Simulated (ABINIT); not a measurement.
# BAs (F-43m): G0W0 with and without spin-orbit coupling, part 2 of 2

Wanted: the effect of spin-orbit coupling on the quasiparticle gap of BAs (F-43m).

ABINIT 10.8.3; PBE and many-body steps on it, plane waves. Known limits of the many-body steps: not at the basis limit; screening head approximate; no spin-orbit coupling in some runs.

So far. Step 4 (Scalar-relativistic): The gap on the mesh goes from 1.29 eV to 1.80 eV, a correction of +0.51 eV. Step 5 (Empty states on the mesh, 6×6×6 mesh, 142 bands): On this mesh the gap is 1.226 eV.

## 7. With spin-orbit coupling

This step: G0W0 on PBE with spin-orbit coupling, plane waves, norm-conserving pseudopotentials.

run.abi

```
acell 3*1.0 Angstrom
rprim 
  -0.000000000000 2.388500000000 2.388500000000
  2.388500000000 -0.000000000000 2.388500000000
  2.388500000000 2.388500000000 -0.000000000000
ntypat 2
znucl 5 33
natom 2
typat 1 2
xred 
  0.000000000000 0.000000000000 0.000000000000
  0.250000000000 0.250000000000 0.250000000000
pp_dirpath "pseudos"
pseudos "B.upf, As.upf"
ecut 44
nspinor 2
ngkpt 6 6 6
nshiftk 1
shiftk 0 0 0
kptopt 1
chksymbreak 0
istwfk *1
occopt 1
irdwfk 1
optdriver 4
nband 130
gwcalctyp 0
ecutsigx 44
symsigma 0
nkptgw 2
kptgw 
  0.0000000000 0.0000000000 0.0000000000
  0.3333333333 0.3333333333 0.0000000000
bdgw 
  23 32
  23 30
ecuteps 5.5
irdscr 1
ppmodel 1
indata_prefix "in"
outdata_prefix "out"
tmpdata_prefix "tmp"
```

Launch:

```sh
$ OMP_NUM_THREADS=1 mpirun -n 4 abinit run.abi > log
```

Numbers of over 12 decimals in the logs are rounded to 6 here.

What it wrote:

```text
.Version 10.8.3 of ABINIT. v10.8.2 released Aug 2026.

 Symmetries : space group F-4 3 m (#216); Bravais cF (face-center cubic)
[... echo of the input left out ...]
== DATASET  1 ==================================================================
-   mpi_nproc: 4, omp_nthreads: 1 (-1 if OMP is not activated)

--- !DatasetInfo
iteration_state: {dtset: 1, }
dimensions: {natom: 2, nkpt: 16, mband: 130, nsppol: 1, nspinor: 2, nspden: 1, mpw: 2637, }
cutoff_energies: {ecut:  44.0, pawecutdg:  -1.0, }
electrons: {nelect:   2.60000000E+01, charge:   0.00000000E+00, occopt:   1.00000000E+00, tsmear:   1.00000000E-02, }

 SIGMA: Calculation of the GW corrections

 Based on a program developped by R.W. Godby, V. Olevano, G. Onida, and L. Reining.
 Incorporated in ABINIT by V. Olevano, G.-M. Rignanese, and M. Torrent.
.Using double precision arithmetic ; gwpc =  8

[... cell and pseudopotentials left out ...]
--------------------------------------------------------------------------------

 ==== K-mesh for the wavefunctions ====
 Number of points in the irreducible wedge :    16
[... list of points left out ...]
 Together with 24 symmetry operations and time-reversal symmetry
 yields   216 points in the full Brillouin Zone.

 ==== Q-mesh for screening function ====
 Number of points in the irreducible wedge :    16
[... list of points left out ...]
 Together with 24 symmetry operations and time-reversal symmetry
 yields   216 points in the full Brillouin Zone.

 vcoul_init : cutoff-mode = AUXILIARY_FUNCTION
 q-points for optical limit:   1
     1)      0.000010    0.000020    0.000030
 setmesh: FFT mesh size selected  =    40x   40x   40
          total number of points  =        64000

 Number of electrons calculated from density =   26.0000; Expected =   26.0000
[...]
number of omega for Sigma on real axis              0
 max omega for Sigma on real axis  [eV]           0.00
 zcut for avoiding poles [eV]                     0.10

 EPSILON^-1 parameters (SCR file):
 dimension of the eps^-1 matrix on file            113
 dimension of the eps^-1 matrix used               113
 number of plane-waves for wavefunctions          2637
 number of bands                                   130
 number of q-points in IBZ                          16
 number of frequencies                               2
 number of real frequencies                          1
 number of imag frequencies                          1

 matrix elements of self-energy operator (all in [eV])

 Perturbative Calculation

--- !SelfEnergy_ee
iteration_state: {dtset: 1, }
kpoint     : [   0.000,    0.000,    0.000, ]
spin       : 1
KS_gap     :    3.082
QP_gap     :    3.900
Delta_QP_KS:    0.818
data: !SigmaeeData |
     Band     E0 <VxcDFT>   SigX SigC(E0)      Z dSigC/dE  Sig(E)    E-E0       E
       23   8.071 -14.138 -15.460   0.911   0.809  -0.235 -14.471  -0.332   7.739
       24   8.071 -14.138 -15.460   0.911   0.809  -0.235 -14.471  -0.333   7.739
       25   8.071 -14.138 -15.459   0.910   0.809  -0.235 -14.471  -0.333   7.738
[...]
--- !SelfEnergy_ee
iteration_state: {dtset: 1, }
kpoint     : [   0.333,    0.333,    0.000, ]
spin       : 1
KS_gap     :    4.679
QP_gap     :    5.442
Delta_QP_KS:    0.763
data: !SigmaeeData |
     Band     E0 <VxcDFT>   SigX SigC(E0)      Z dSigC/dE  Sig(E)    E-E0       E
[...]
29  11.159 -11.166  -6.441  -4.479   0.819  -0.222 -10.964   0.202  11.360
       30  11.159 -11.166  -6.441  -4.479   0.819  -0.222 -10.964   0.202  11.360

== END DATASET(S) ==============================================================
================================================================================

 -outvars: echo values of variables after computation  --------
           etotal      0.0000000000E+00
            nband         130
             nkpt          16
          spgroup         216
 [... the other variables as echoed above ...]

 Calculation completed.
```

It took 8.6 min on 4 MPI ranks of Arm Neoverse N1, shared host; peak memory 1.7 GiB.

This step gave:

| Quantity | Value |
| --- | --- |
| G0W0 gap on the points computed | 1.739 eV |
| starting gap on the mesh | 1.226 eV |
| k of the valence top | 0, 0, 0 |
| k of the conduction bottom | 0.3333, 0.3333, 0 |
| Z at the valence top | 0.809 |
| Z at the conduction bottom | 0.819 |
| least direct G0W0 gap on the computed points | 3.899 eV |

Against G0W0 in ABINIT (6×6×6 mesh, 65 bands, screening to 149.7 eV, Godby-Needs plasmon pole), the gap moves by −0.064 eV.

## 8. Side by side

Times are wall times on 4 MPI ranks of Arm Neoverse N1, shared host, good to a factor of about two. A run's time includes the screening step that it read.

```tsv
run	mesh	bands	screening cutoff (eV)	DFT gap (eV)	gap on the mesh (eV)	direct (eV)	ε∞ used	time
scalar-relativistic	6×6×6	65	149.7	1.293	1.803	4.083	12.70	2.1 min
with spin-orbit coupling	6×6×6	130	149.7	1.226	1.739	3.899	12.71	28 min
```

## 9. What came out

```yaml
scalar_relativistic: 1.803 eV
with_spin_orbit_coupling: 1.739 eV
known_limits: not at the basis limit; screening head approximate; no spin-orbit coupling in some runs
```

What this shows: With spin-orbit coupling: −0.064 eV against scalar-relativistic, −0.067 eV of it in the start. Against experiment, by with spin-orbit coupling: the gap of 1.74 eV lies −0.08 eV from the measured 1.82 eV (indirect, 300 K, 2019); the direct gap of 3.90 eV lies −0.22 eV from the measured 4.12 eV (direct, 300 K, 2019); the gap of 1.74 eV lies −0.28 eV from the measured 2.02 eV (indirect, 300 K, 2019). An exciton line or allowed optical edge lies below the quasiparticle gap by the binding energy; a forbidden edge can push the onset above it. These are gaps on the mesh, at modest bands and cutoff. The calculation has static nuclei and no excitons; a measured gap holds zero-point and thermal motion, which mostly lowers it. Bands and cutoff are finite, so the gap is not at the basis limit. The miss can reach some tenths of an eV and take either sign; the mesh is an error of its own. In the G0W0 runs levels were corrected at 2 k points alone, so a gap called «on the mesh» is the least over those, and an edge elsewhere would be missed. The long-wavelength limit of the screening leaves out the non-local commutator, which shifts ε∞.

[Paths, hosts, dates, memory and timing lines, banners, echoed tables and standing remarks are left out of the program output.]

[Logs are printed without paths, hosts, clocks, repeated set-up lines and the standing remarks that a program may print on its own settings, such as how far it seeks lower states.]

[Runs of the session that timed out or met a known fault of the program may be left out.]

[Hosts, paths, dates, database ids (printed as entryN), source tags and the programs' standing remarks are cut or masked in the printed files.]

[G0W0 gaps are taken among the corrected bands and points alone; a level outside them can change the order at an edge.]

[Where the unnamed code stands beside ABINIT at settings called matched, ABINIT's density can come from a denser mesh and the files from another edition; pairs whose starting gaps differed by over 0.03 eV were left out, so agreement reads better than it is.]
